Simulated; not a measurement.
**Carriers in TiO2**

Wanted: the gap, valleys, effective masses and constant-relaxation-time transport of TiO2.

Method: DFT PBEsol, scalar-relativistic, plane waves, PAW; PAW set soft_1.

Most raw output is cut from this account.

### Step 1. Set-up

Symmetry: P3_121, No. 152, trigonal system. Conventional cell: a = 5.291 Å, b = 5.291 Å, c = 6.133 Å, α = 90.00°, β = 90.00°, γ = 120.00°. Nearest to Ti lie 4 O at 1.73 to 1.88 Å. Nearest to O lie 2 Ti at 1.73 to 1.88 Å. Farther neighbours and most contacts between anions are not listed.

### Step 2. A first look on a coarse mesh

A coarse mesh with broad smearing shows cheaply whether there is a gap and how far the cell is from rest. The later settings follow from it.

Contents of input.yaml:

```yaml
crystal:
  lattice:
    - [5.291, 0.0, 0.0]
    - [-2.6455, 4.5821404114, 0.0]
    - [0.0, 0.0, 6.133]
  atoms:
    - { symbol: Ti, position: [0.453, 0.0, 0.3333333333] }
    - { symbol: Ti, position: [0.0, 0.453, 0.6666666667] }
    - { symbol: Ti, position: [0.547, 0.547, 0.0] }
    - { symbol: O, position: [0.408, 0.303, 0.215] }
    - { symbol: O, position: [0.697, 0.105, 0.5483333333] }
    - { symbol: O, position: [0.895, 0.592, 0.8816666667] }
    - { symbol: O, position: [0.303, 0.408, 0.785] }
    - { symbol: O, position: [0.105, 0.697, 0.4516666667] }
    - { symbol: O, position: [0.592, 0.895, 0.1183333333] }
kpoints:
  mp_grid: { grid: [6, 6, 4] }
hamiltonian:
  xc: pbesol
  pseudopotentials: { kind: paw, paw: { folder: soft_1 }, xc_functional: pbe }
scf:
  occupations: { method: gaussian, width: 0.1 }
output:
  forces: true
  stress: true
  eigenvalues: true
basis:
  ecutwfc: 600.0
```

On the command line:

```sh
> dft run input.yaml --threads 8 --pin off --max-ram 16384MiB --backend cpu --events-out ev --progress --plain --runs-dir out
```

Wall time 3.8 s (8 threads of Arm Neoverse V1, shared host); peak memory 0.83 GiB; 28 s of CPU time.

Numbers from this step:

```
free energy                         : -10797.9512 eV
pressure                            : 3.361 GPa
energy per atom                     : -1199.7724 eV
volume per atom                     : 16.52 Å³/atom
VBM k                               : 0, -0.5, 0
CBM k                               : 0, 0, 0
gap on the ground-state mesh        : 3.790 eV
direct gap on the ground-state mesh : 3.880 eV
```

Force by atom:

```
atom  x (eV/Å)  y (eV/Å)  z (eV/Å)  size
 Ti1     -2.09      0.00      0.00  2.09
 Ti2      1.05     -1.81      0.00  2.09
 Ti3      1.05      1.81      0.00  2.09
  O4      0.40     -1.28      1.31  1.87
  O5      0.91      0.98      1.31  1.87
  O6     -1.30      0.30      1.31  1.87
  O7     -1.30     -0.30     -1.31  1.87
  O8      0.40      1.28     -1.31  1.87
  O9      0.91     -0.98     -1.31  1.87
```

The cell starts compressed (3.4 GPa), and the mesh shows a gap of 3.79 eV.

### Step 3. Rough relaxation

The start is far from rest, so a rough relaxation on the coarse mesh comes first.

input.yaml, as its differences from that of step 2:

```diff
@@ -28 +28,6 @@
   ecutwfc: 600.0
+relax:
+  adjacent_minimum: "off"
+  f_tol: 0.05
+  max_steps: 80
+  cell: { stress_tol: 0.5 }
```

Wall time 37 s (8 threads); peak memory 0.98 GiB.

Step by step:

```
step  energy less that of the first step (eV)  largest force component (eV/Å)  pressure (GPa)  volume (Å³)
   1                                   0.0000                          2.0913            3.36       148.69
   2                                  -0.3089                          1.4516            1.02       152.71
   3                                  -0.5596                          0.2103            1.97       163.34
   4                                  -0.5808                          0.1001           -1.27       172.12
   5                                  -0.5881                          0.0758           -0.06       167.88
   6                                  -0.5934                          0.0023            0.10       171.15
   7                                  -0.5935                          0.0381           -0.62       174.98
   8                                  -0.5949                          0.0195           -0.06       173.35
  9*                                  -0.5974                          0.0195           -0.06       173.35
```

Relaxation steps marked * repeat the geometry before them on a plane-wave basis chosen anew for their cell, so energy and pressure can jump there.

The run keeps the 6 symmetry operations that it works with, so distortions that break them were not tested.

```
conventional cell, symmetrised  before  after   change
                         a (Å)   5.291  5.675   +7.3 %
                         b (Å)   5.291  5.675   +7.3 %
                         c (Å)   6.133  6.216   +1.4 %
              volume (Å³/atom)   16.52  19.26  +16.6 %
```

The atoms that moved most (Å, as changes of fractional coordinates times the final cell):

```
atom      dx      dy      dz  length
  O6  -0.397  -0.079  -0.162   0.435
  O9   0.130  -0.383   0.162   0.435
  O7  -0.397   0.079   0.162   0.435
  O4   0.266  -0.304  -0.162   0.435
  O8   0.266   0.304   0.162   0.435
  O5   0.130   0.383  -0.162   0.435
 Ti2  -0.089   0.154   0.000   0.178
 Ti3  -0.089  -0.154   0.000   0.178
```

Numbers from this step:

```
free energy                         : -10798.5486 eV
pressure                            : -0.05916 GPa
energy per atom                     : -1199.8387 eV
volume per atom                     : 19.26 Å³/atom
VBM k                               : 0, 0, -0.5
gap on the ground-state mesh        : 3.494 eV
direct gap on the ground-state mesh : 3.543 eV
```

The relaxation ends with a largest force component of 0.019 eV/Å and a pressure of -0.06 GPa.

### Step 4. Relaxing the structure

Band edges move by tens of meV for each per cent of volume, so cell and ions are relaxed before anything is read from the bands.

Contents of input.yaml:

```yaml
crystal:
  lattice:
    - [5.6746491775, 0.0, 0.0]
    - [-2.8373245887, 4.9143903453, 0.0]
    - [0.0, 0.0, 6.2158996927]
  atoms:
    - { symbol: Ti, position: [0.4843274999, 0.0, 0.3333333333] }
    - { symbol: Ti, position: [0.0, 0.4843274999, 0.6666666667] }
    - { symbol: Ti, position: [0.5156725001, 0.5156725001, 0.0] }
    - { symbol: O, position: [0.4239935758, 0.2411134452, 0.1890162706] }
    - { symbol: O, position: [0.7588865548, 0.1828801306, 0.5223496039] }
    - { symbol: O, position: [0.8171198694, 0.5760064242, 0.8556829373] }
    - { symbol: O, position: [0.2411134452, 0.4239935758, 0.8109837294] }
    - { symbol: O, position: [0.1828801306, 0.7588865548, 0.4776503961] }
    - { symbol: O, position: [0.5760064242, 0.8171198694, 0.1443170627] }
kpoints:
  mp_grid: { grid: [6, 6, 4] }
hamiltonian:
  xc: pbesol
  pseudopotentials: { kind: paw, paw: { folder: soft_1 }, xc_functional: pbe }
scf:
  occupations: { method: gaussian, width: 0.02 }
output:
  forces: true
  stress: true
  eigenvalues: true
basis:
  ecutwfc: 600.0
relax:
  adjacent_minimum: "off"
  f_tol: 0.005
  max_steps: 80
  cell: { stress_tol: 0.05 }
```

Wall time 49 s (8 threads); peak memory 1 GiB; 6.2 min of CPU time.

Relaxation path:

```
step  energy less that of the first step (eV)  largest force component (eV/Å)  pressure (GPa)  volume (Å³)
   1                                   0.0000                          0.0194           -0.06       173.35
   2                                  -0.0001                          0.0126           -0.02       173.33
   3                                  -0.0002                          0.0094            0.04       173.40
   4                                  -0.0003                          0.0047            0.01       173.68
   5                                  -0.0007                          0.0198           -0.34       176.05
   6                                  -0.0011                          0.0076           -0.04       175.20
   7                                  -0.0013                          0.0047           -0.04       175.58
   8                                  -0.0014                          0.0097           -0.22       176.82
   9                                  -0.0016                          0.0008            0.00       176.26
  10                                  -0.0017                          0.0008           -0.02       176.47
 11*                                  -0.0019                          0.0008           -0.02       176.47
```

Relaxation steps marked * repeat the geometry before them on a plane-wave basis chosen anew for their cell, so energy and pressure can jump there.

Forces are held to the 6 operations that the run works with; a distortion that breaks them can't arise in this run.

```
conventional cell, symmetrised  before  after  change
                         a (Å)   5.675  5.704  +0.5 %
                         b (Å)   5.675  5.704  +0.5 %
                         c (Å)   6.216  6.263  +0.8 %
              volume (Å³/atom)   19.26  19.61  +1.8 %
```

The atoms that moved most (Å, as changes of fractional coordinates times the final cell):

```
atom      dx      dy      dz  length
  O5   0.052   0.103  -0.098   0.151
  O9   0.052  -0.103   0.098   0.151
  O8   0.063   0.097   0.098   0.151
  O4   0.063  -0.097  -0.098   0.151
  O6  -0.116  -0.006  -0.098   0.151
  O7  -0.116   0.006   0.098   0.151
 Ti3  -0.031  -0.054   0.000   0.062
 Ti2  -0.031   0.054   0.000   0.062
```

Numbers from this step:

* free energy: -10798.5505 eV
* pressure: -0.01687 GPa
* energy per atom: -1199.8389 eV
* volume per atom: 19.61 Å³/atom
* gap on the ground-state mesh: 3.437 eV
* direct gap on the ground-state mesh: 3.517 eV

The relaxation ends with a largest force component of 8.0e-4 eV/Å and a pressure of -0.02 GPa.

### Step 5. Tight relaxation

The runs that follow take small differences, which need a base closer to rest than an ordinary relaxation gives.

Contents of input.yaml:

```yaml
crystal:
  lattice:
    - [5.703982366, 0.0, 0.0]
    - [-2.851991183, 4.9397936317, 0.0]
    - [0.0, 0.0, 6.263151749]
  atoms:
    - { symbol: Ti, position: [0.4952657232, 0.0, 0.3333333333] }
    - { symbol: Ti, position: [0.0, 0.4952657232, 0.6666666667] }
    - { symbol: Ti, position: [0.5047342768, 0.5047342768, 0.0] }
    - { symbol: O, position: [0.4252992909, 0.2215134683, 0.1734306736] }
    - { symbol: O, position: [0.7784865317, 0.2037858226, 0.5067640069] }
    - { symbol: O, position: [0.7962141774, 0.5747007091, 0.8400973402] }
    - { symbol: O, position: [0.2215134683, 0.4252992909, 0.8265693264] }
    - { symbol: O, position: [0.2037858226, 0.7784865317, 0.4932359931] }
    - { symbol: O, position: [0.5747007091, 0.7962141774, 0.1599026598] }
kpoints:
  mp_grid: { grid: [6, 6, 4] }
hamiltonian:
  xc: pbesol
  pseudopotentials: { kind: paw, paw: { folder: soft_1 }, xc_functional: pbe }
scf:
  occupations: { method: fixed }
output:
  forces: true
  stress: true
  eigenvalues: true
basis:
  ecutwfc: 600.0
relax:
  adjacent_minimum: "off"
  f_tol: 0.001
  max_steps: 60
  cell: { stress_tol: 0.01 }
```

The job ended after 14 s (8 threads; peak memory 1 GiB; 1.7 min of CPU time).

Little changed from the start: no atom moved by 0.005 Å and no cell edge by 0.1 %.

Numbers from this step:

```yaml
pressure: -0.005524 GPa
gap_on_the_ground_state_mesh: 3.438 eV
direct_gap_on_the_ground_state_mesh: 3.518 eV
```

### Step 6. Bands over the whole zone

Transport needs the bands over the whole zone. They are solved at fixed density on 12×12×8 points, with empty bands.

Contents of input.yaml:

```yaml
crystal:
  lattice:
    - [5.7037877729, 0.0, 0.0]
    - [-2.8518938864, 4.9396251091, 0.0]
    - [0.0, 0.0, 6.2629536986]
  atoms:
    - { symbol: Ti, position: [0.495278005, 0.0, 0.3333333333] }
    - { symbol: Ti, position: [0.0, 0.495278005, 0.6666666667] }
    - { symbol: Ti, position: [0.504721995, 0.504721995, 0.0] }
    - { symbol: O, position: [0.4252932603, 0.221492005, 0.1734188884] }
    - { symbol: O, position: [0.778507995, 0.2038012553, 0.5067522217] }
    - { symbol: O, position: [0.7961987447, 0.5747067397, 0.8400855551] }
    - { symbol: O, position: [0.221492005, 0.4252932603, 0.8265811116] }
    - { symbol: O, position: [0.2038012553, 0.778507995, 0.4932477783] }
    - { symbol: O, position: [0.5747067397, 0.7961987447, 0.1599144449] }
kpoints:
  mp_grid: { grid: [6, 6, 4] }
  band_path:
    path:
      - [[0.0, 0.0, 0.0], [0.5, 0.0, 0.0], [0.33333333, 0.33333333, 0.0], [0.0, 0.0, 0.0], [0.0, 0.0, 0.5], [0.5, 0.0, 0.5], [0.33333333, 0.33333333, 0.5], [0.0, 0.0, 0.5]]
      - [[0.5, 0.0, 0.5], [0.5, 0.0, 0.0]]
      - [[0.33333333, 0.33333333, 0.5], [0.33333333, 0.33333333, 0.0]]
    npoints: 8
hamiltonian:
  xc: pbesol
  pseudopotentials: { kind: paw, paw: { folder: soft_1 }, xc_functional: pbe }
scf:
  occupations: { method: gaussian, width: 0.01 }
  n_extra_bands: 15
output:
  eigenvalues: true
  boltztrap: { nscf_kmesh: [12, 12, 8] }
basis:
  ecutwfc: 600.0
checkpoint:
  read: start.run
  write: ck
  compress: false
  write_wavefunctions: false
  write_every: 100000
```

Run time: 33 s. Hardware: 8 threads; peak memory 1.6 GiB.

This step gave:

| Property | Result |
| --- | --- |
| free energy | -10798.5509 eV |
| energy per atom | -1199.8390 eV |

The electronic bands at the labelled points (eV, zero at the Fermi level of the run; v1 is the highest filled band, c1 the lowest empty one):

```
    point     v4     v3     v2     v1    c1    c2    c3    c4
        Γ  -2.61  -2.03  -2.03  -1.91  1.72  2.42  2.42  3.02
  halfway  -2.47  -2.25  -2.10  -1.87  1.96  2.31  2.41  2.88
        M  -2.60  -2.58  -1.93  -1.75  2.06  2.10  2.46  3.09
  halfway  -2.64  -2.38  -1.97  -1.81  2.00  2.23  2.56  3.08
        K  -2.77  -2.16  -2.16  -1.81  1.93  2.51  2.51  3.21
  halfway  -2.44  -2.30  -1.99  -1.95  2.06  2.23  2.41  2.90
        Γ  -2.61  -2.03  -2.03  -1.91  1.72  2.42  2.42  3.02
  halfway  -2.18  -2.02  -1.83  -1.81  1.87  2.00  2.53  2.76
        A  -2.22  -1.76  -1.72  -1.72  1.80  2.22  2.22  2.61
  halfway  -2.41  -1.96  -1.91  -1.87  2.04  2.28  2.61  2.83
        L  -2.54  -2.25  -2.05  -1.98  2.31  2.60  2.62  3.20
  halfway  -2.45  -2.34  -2.10  -2.08  2.42  2.65  2.72  3.08
        H  -2.53  -2.31  -2.31  -2.11  2.54  2.78  2.78  3.05
  halfway  -2.42  -1.98  -1.98  -1.93  2.11  2.39  2.61  2.87
        A  -2.22  -1.76  -1.72  -1.72  1.80  2.22  2.22  2.61
jump to L  -2.54  -2.25  -2.05  -1.98  2.31  2.60  2.62  3.20
  halfway  -2.67  -2.26  -2.04  -1.85  2.12  2.37  2.57  3.00
        M  -2.60  -2.58  -1.93  -1.75  2.06  2.10  2.46  3.09
jump to H  -2.53  -2.31  -2.31  -2.11  2.54  2.78  2.78  3.05
  halfway  -2.60  -2.20  -2.13  -2.04  2.20  2.58  2.73  2.90
        K  -2.77  -2.16  -2.16  -1.81  1.93  2.51  2.51  3.21
```

On this path the gap is indirect, 3.44 eV, with the valence top at A and the conduction bottom at Γ. The least direct gap is 3.52 eV.

### Step 7. Effective masses

The curvature is taken from levels at small steps around each extremum, in 13 directions and at two step lengths.

input.yaml, the sections that differ from step 6:

```yaml
kpoints:
  mp_grid: { grid: [6, 6, 4] }
output:
  eigenvalues: true
  eigenstates:
    kpoints:
      - [0.0, 0.0, 0.0]
      - [0.007262288, -0.003631144, 0.0]
      - [0.0, 0.006289326, 0.0]
      - [0.0, 0.0, 0.00797424]
      - [0.005135213, 0.001879618, 0.0]
      - [0.005135213, -0.007014832, 0.0]
      - [0.005135213, -0.002567607, 0.005638639]
      - [0.005135213, -0.002567607, -0.005638639]
      [... 257 more points cut here ...]
# crystal, hamiltonian, scf, basis, checkpoint: as in step 6
```

The job ended after 55 s (8 threads; peak memory 2.3 GiB; 7.3 min of CPU time).

This step gave:

```
gap                             : 3.438 eV
least direct gap at the extrema : 3.518 eV
```

Principal masses from central differences at 0.008 and 0.03 1/Å; none where several bands meet, where no mass tensor could be fitted or where the gap at the point is too small for a parabola. Band extrema:

```
      band  point      k1      k2    k3  valleys in the zone  degeneracy  E - E_VBM (eV)  direct gap there (eV)  m1 (m_e)  m2 (m_e)  m3 (m_e)  DOS mass of one valley (m_e)  conductivity mass (m_e)  non-parabolicity (1/eV)
conduction      Γ       0       0     0                    1           1           3.438                   3.63      1.05      1.05      1.44                          1.17                     1.15                        -
conduction      A       0       0  -0.5                    1           1           3.518                  3.518      1.06      1.48      1.48                          1.32                     1.31                        -
conduction      K  0.3333  0.3333     0                    2           1           3.651                  3.742     0.825      1.59      1.59                          1.28                     1.21                        -
   valence      A       0       0  -0.5                    1           2               0                  3.518         -         -         -                             -                        -                        -
   valence      M       0    -0.5     0                    3           1         -0.0352                  3.812      1.29      2.02      3.01                          1.99                     1.87                        -
```

Cartesian directions of the cell. Directional masses, by row:

```
      band  point  branch from the edge  offset from the edge (eV)  m along 100 (m_e)  m along 010 (m_e)  m along 001 (m_e)  m along 110 (m_e)  m along 101 (m_e)  m along 011 (m_e)  m along 111 (m_e)
conduction      Γ                     1                          0               1.05               1.05               1.44               1.05               1.21               1.21               1.15
conduction      A                     1                          0               1.48               1.48               1.06               1.48               1.24               1.24               1.31
conduction      K                     1                          0               1.59               1.59              0.823               1.59               1.09               1.09               1.22
   valence      A                     1                          0               1.73               1.74               2.72               1.74               2.14               2.16               1.99
   valence      A                     2                          0               1.32               1.32               1.61               1.32               1.48               1.47               1.43
   valence      A                     3                     0.0437               2.17               2.17              0.835               2.17               1.18               1.18               1.38
   valence      M                     1                          0                1.3               2.64               2.22               1.73               1.63               2.98               2.06
```

Band alignment, in eV, zero at the valence-band maximum:

```
              energy (eV)
conduction Γ         3.44
conduction A         3.52
conduction K         3.65
   valence A         0.00
   valence A         0.00
   valence A        -0.04
   valence M        -0.04
```

The refined gap is 3.438 eV, within a few meV of the value on the ground-state mesh.

(Continued in part 2 of 2.)

[Launcher and loader lines and one remark on files are left out of these logs.]

[Logs are printed without paths, hosts, clocks, repeated set-up lines and the standing remarks that a program may print on its own settings, such as how far it seeks lower states.]

[Hosts, paths, dates, database ids (printed as entryN), source tags and the programs' standing remarks are cut or masked in the printed files.]
